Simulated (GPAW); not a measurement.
## AgI: second-harmonic generation and kin

Wanted: χ(2) of AgI below and across the gap. The cell comes from an older database entry, whose edges can differ from later determinations, mostly by under a per cent.

Program: GPAW 26.7.0. Level of theory: DFT, PBE, plane-wave PAW (GPAW data sets), scalar-relativistic, independent-particle second-harmonic generation. Results are calculated unless marked as measured.

The database entry behind the starting cell differs from later determinations by our own check (about 0.3 % short), so it need not match the best structure at ambient conditions.

## 1. The structure

It takes space group F-43m (No. 216, cubic). Conventional cell: a = 6.473 Å, b = 6.473 Å, c = 6.473 Å, α = 90.00°, β = 90.00°, γ = 90.00°. Nearest to I lie 4 Ag at 2.80 Å. Nearest to Ag lie 4 I at 2.80 Å. Farther neighbours and most contacts between anions are not listed.

## 2. Ground state

The self-consistent density comes first; it also tells whether there is a gap, which decides the occupations and the need for a Drude term.

This step: DFT, PBE, plane-wave PAW (GPAW data sets), scalar-relativistic, ground state (GPAW 26.7.0).

gs.py

```python
from ase import Atoms
from ase.dft.bandgap import bandgap
from gpaw import GPAW, PW, FermiDirac

atoms = Atoms(['I', 'Ag'],
              cell=[[0.000000000000, 3.236500000000, 3.236500000000],
                    [3.236500000000, 0.000000000000, 3.236500000000],
                    [3.236500000000, 3.236500000000, 0.000000000000]],
              scaled_positions=[[0.750000000000, 0.750000000000, 0.750000000000],
                                [0.000000000000, 0.000000000000, 0.000000000000]],
              pbc=[True, True, True])
atoms.calc = GPAW(mode=PW(500), xc='PBE', kpts={'size': (6, 6, 6), 'gamma': True},
                  occupations=FermiDirac(0.05), maxiter=150, txt='gs.txt')
print('energy (eV)', atoms.get_potential_energy())
print('Fermi level (eV)', atoms.calc.get_fermi_level())
print('valence electrons', atoms.calc.get_number_of_electrons())
print('gap (eV)', bandgap(atoms.calc, output=None)[0])
print('direct gap (eV)', bandgap(atoms.calc, direct=True, output=None)[0])
atoms.calc.write('gs.gpw')
```

Started as:

```console
$ OMP_NUM_THREADS=1 python gs.py
```

Numbers of over 12 decimals in the logs are rounded to 6 here.

Log:

```text
__  _  _
 | _ |_)|_||  |
 |__||  | ||/\| - 26.7.0

Versions:
  Python: 3.12.14
  ASE:    3.29.0
  Numpy:  2.5.5
  Scipy:  1.18.1
  Libxc:  7.0.0

Input parameters:
  mode=PW(ecut=500.0),
  kpts=MonkhorstPack(size=(6, 6, 6), gamma=True),
  maxiter=150,
  occupations=Occupations(name='fermi-dirac', width=0.05, fixmagmom=False),
  xc=XC(name='PBE')

Diagonalizing LCAO Hamiltonian
Converting LCAO to pw mode

[...]
|          4 |        -1.122 |     2.000 |
|          5 |        -1.122 |     2.000 |
[...]
|         14 |         8.895 |     0.000 |
|         15 |         8.895 |     0.000 |

Gap: 1.337 eV
Transition (v -> c):
  (s=0, k=0, n=11, [0.00, 0.00, 0.00]) -> (s=0, k=0, n=12, [0.00, 0.00, 0.00])
No difference between direct/indirect transitions

--- standard output ---
energy (eV) -4.847518
Fermi level (eV) 3.855531
valence electrons 24.0
gap (eV) 1.337191
direct gap (eV) 1.337191
[key lines of the parts left out:]
Converged in 8 steps
Free energy:      -4.847518
dipole moment: (-15.058898, -15.058898, -15.058898)  # |e|*Ang
```

The job ended after 6.8 s (1 thread of Arm Neoverse V2, shared host; peak memory 0.15 GiB).

Numbers from this step:

- energy: -4.848 eV
- Fermi energy: 3.856 eV
- gap on the k-mesh: 1.337 eV
- direct gap on the mesh: 1.337 eV
- electrons: 24

There is a gap, 1.34 eV on this mesh (points off the mesh can give less).

## 3. Momentum matrix elements

Second-order sums need momentum matrix elements between all pairs of bands on a mesh that isn't folded by the point group.

This step: DFT, PBE, plane-wave PAW (GPAW data sets), scalar-relativistic, bands at fixed density, momentum matrix elements (GPAW 26.7.0).

nlo.py

```python
from ase.dft.bandgap import bandgap
from gpaw import GPAW, FermiDirac
from gpaw.nlopt.matrixel import make_nlodata

calc = GPAW('gs.gpw').fixed_density(kpts={'size': (8, 8, 8), 'gamma': False}, nbands=30, convergence={'bands': 24},
                                    occupations=FermiDirac(0.001), symmetry={'point_group': False, 'time_reversal': True}, txt='nlo.txt')
print('gap (eV)', bandgap(calc, output=None)[0])
print('direct gap (eV)', bandgap(calc, direct=True, output=None)[0])
print('top band over the Fermi level (eV)', min(calc.get_eigenvalues(kpt=k)[23] for k in range(len(calc.get_ibz_k_points()))) - calc.get_fermi_level())
calc.write('nlo.gpw', mode='all')
make_nlodata('nlo.gpw', ni=0, nf=24).write('mml.npz')
```

Started as:

```console
$ OMP_NUM_THREADS=1 python nlo.py
```

Log:

```text
Diagonalizing LCAO Hamiltonian
Converting LCAO to pw mode
convergence criteria:
- Maximum integral of absolute [eigenst]ate change: 4e-08 eV^2 / valence electron
maximum number of iterations: 150

SCF iterations
|iter     |      energy | eigst |  dens |
|iter:   1||             | +2.44 |       |
|iter:   2||             | +0.53 |       |
|iter:   3||             | -1.51 |       |
|iter:   4||             | -3.07 |       |
|iter:   5||             | -4.55 |       |
|iter:   6||             | -5.68 |       |
|iter:   7||             | -6.69 |       |
[...]
Versions:
  Python: 3.12.14
  ASE:    3.29.0
  Numpy:  2.5.5
  Scipy:  1.18.1
  Libxc:  7.0.0

Input parameters:
  mode=PW(ecut=500.0),
  convergence={'bands': 24},
  gpts=array([24, 24, 24]),
  kpts=MonkhorstPack(size=(8, 8, 8), gamma=False),
  maxiter=150,
  nbands=30,
  occupations=Occupations(name='fermi-dirac', width=0.001, fixmagmom=False),
  parallel={},
  symmetry=Symmetry(point_group=False),
  xc=XC(name='PBE')

--- standard output ---
gap (eV) 1.578210
direct gap (eV) 1.578210
top band over the Fermi level (eV) 14.348568
At least 0.01 GB of memory is required on master.
Calculating momentum matrix elements for spin channel 0.
9.68505859375s |----------------------------------------| Time: 4.821s
```

Run time: 2.5 min. Hardware: 1 thread; peak memory 0.49 GiB.

Read-outs, printed or worked out from the files:

| Property | Result |
| --- | --- |
| direct gap on the mesh | 1.578 eV |

## 4. Second-harmonic generation

The second-order response, which needs sums over three bands.

This step: DFT, PBE, plane-wave PAW (GPAW data sets), scalar-relativistic, independent-particle second-harmonic generation (GPAW 26.7.0).

shg.py

```python
import numpy as np
from gpaw.mpi import world
from gpaw.nlopt.basic import NLOData
from gpaw.nlopt.shg import get_shg

nlodata = NLOData.load('mml.npz', comm=world)
w = np.linspace(0.05, 6, 121)
for pol in ['xyz']:
    x = get_shg(nlodata, freqs=w, eta=0.05, pol=pol, eshift=0, gauge='lg', out_name=f'shg_{pol}.npy')
    np.savetxt(f'shg_{pol}.txt', np.c_[w, x[1].real * 1e12, x[1].imag * 1e12], fmt='%.5g', header='eV, Re and Im chi(2) in pm/V')
```

Started as:

```console
$ OMP_NUM_THREADS=1 python shg.py
```

Log:

```text

--- standard output ---
Calculating SHG spectrum (in 1 cores).
Calculation in the lg gauge for element xyz.
At least 40.50 MB of memory is required.
33.723388671875s |----------------------------------------| Time: 16.796s
```

Elapsed: 18 s, on 1 thread; peak memory 0.1 GiB.

Numbers from this step:

| Item | Value |
| --- | --- |
| largest chi(2) component at low energy | 21.59 pm/V |
| largest chi(2) at a resonance | 409.5 pm/V |

The |χ(2)(−2ω;ω,ω)|, xyz by pump photon energy:

```csv
pump photon energy (eV),"|χ(2)(−2ω;ω,ω)|, xyz (pm/V)"
0.25,22.5
0.50,26.1
0.75,39.0
1.00,43.8
1.25,41.2
1.50,61.4
1.75,66.0
2.00,82.6
2.25,61.5
2.50,69.8
2.75,131
3.00,107
3.25,243
3.50,263
3.75,57.5
4.00,113
4.25,80.9
4.50,70.4
4.75,30.1
5.00,97.7
5.25,42.4
5.50,47.2
5.75,50.1
6.00,31.7
```

## 5. Shift current

Without inversion, absorption moves charge within the cell, which gives a direct current under uniform light.

This step: DFT, PBE, plane-wave PAW (GPAW data sets), scalar-relativistic, independent-particle shift current (GPAW 26.7.0).

shift.py

```python
import numpy as np
from gpaw.mpi import world
from gpaw.nlopt.basic import NLOData
from gpaw.nlopt.shift import get_shift

nlodata = NLOData.load('mml.npz', comm=world)
w = np.linspace(0.0, 8, 121)
for pol in ['xyz']:
    x = get_shift(nlodata, freqs=w, eta=0.2, pol=pol, eshift=0, Etol=0.01, out_name=f'shift_{pol}.npy')
    np.savetxt(f'shift_{pol}.txt', np.c_[w, x[1].real * 1e6], fmt='%.5g', header='eV, sigma in uA/V^2')
```

Started as:

```console
$ OMP_NUM_THREADS=1 python shift.py
```

Log:

```text

--- standard output ---
Calculating shift current (in 1 cores).
Calculation for element xyz.
At least 40.50 MB of memory is required.
1.023193359375s |----------------------------------------| Time: 0.470s
```

Elapsed: 1.1 s, on 1 thread; peak memory 0.1 GiB.

Numbers from this step:

| Item | Value |
| --- | --- |
| largest shift conductivity in size | 30.26 uA/V² |

Shift-current conductivity, xyz against photon energy:

| photon energy (eV) | shift-current conductivity, xyz (uA/V²) |
| --- | --- |
| 0.00 | 0 |
| 0.25 | 0.0333 |
| 0.50 | 0.0693 |
| 0.75 | 0.112 |
| 1.00 | 0.168 |
| 1.25 | 0.265 |
| 1.50 | 0.488 |
| 1.75 | 0.676 |
| 2.00 | 1.13 |
| 2.25 | 1.41 |
| 2.50 | 1.61 |
| 2.75 | 1.95 |
| 3.00 | 3.33 |
| 3.25 | 3.66 |
| 3.50 | 4.17 |
| 3.75 | 5.52 |
| 4.00 | 5.38 |
| 4.25 | 4.81 |
| 4.50 | 5.61 |
| 4.75 | 5.88 |
| 5.00 | 6.45 |
| 5.25 | 7.75 |
| 5.50 | 12.6 |
| 5.75 | 21.0 |
| 6.00 | 28.1 |
| 6.25 | 16.9 |
| 6.50 | 15.1 |
| 6.75 | 19.6 |
| 7.00 | 23.9 |
| 7.25 | 19.9 |
| 7.50 | 13.5 |
| 7.75 | 9.89 |
| 8.00 | 5.51 |

## 6. Outcome

- largest chi(2) component at low energy (second-harmonic generation, xyz): 21.6 pm/V
- largest shift conductivity in size (shift current): 30.3 uA/V²

In words: The largest component at low energy is 21.6 pm/V; the highest resonance of the components run reaches 410 pm/V on the program's fine grid, a height that hangs on mesh and broadening. Heights and fine structure depend on the k-mesh and the broadening typed. These are independent-particle sums without local fields or excitons, and a gap that is too small makes χ(2) too large. Spin-orbit coupling is left out although heavy atoms are present. Second-order sums converge slowly in k, and this mesh is coarse, so single components can be off by a large factor.

[Machine, clock and banner lines and Python warnings are left out of the logs.]

[Logs are printed without paths, hosts, clocks, repeated set-up lines and the standing remarks that a program may print on its own settings, such as how far it seeks lower states.]

[Hosts, paths, dates, database ids (printed as entryN), source tags and the programs' standing remarks are cut or masked in the printed files.]
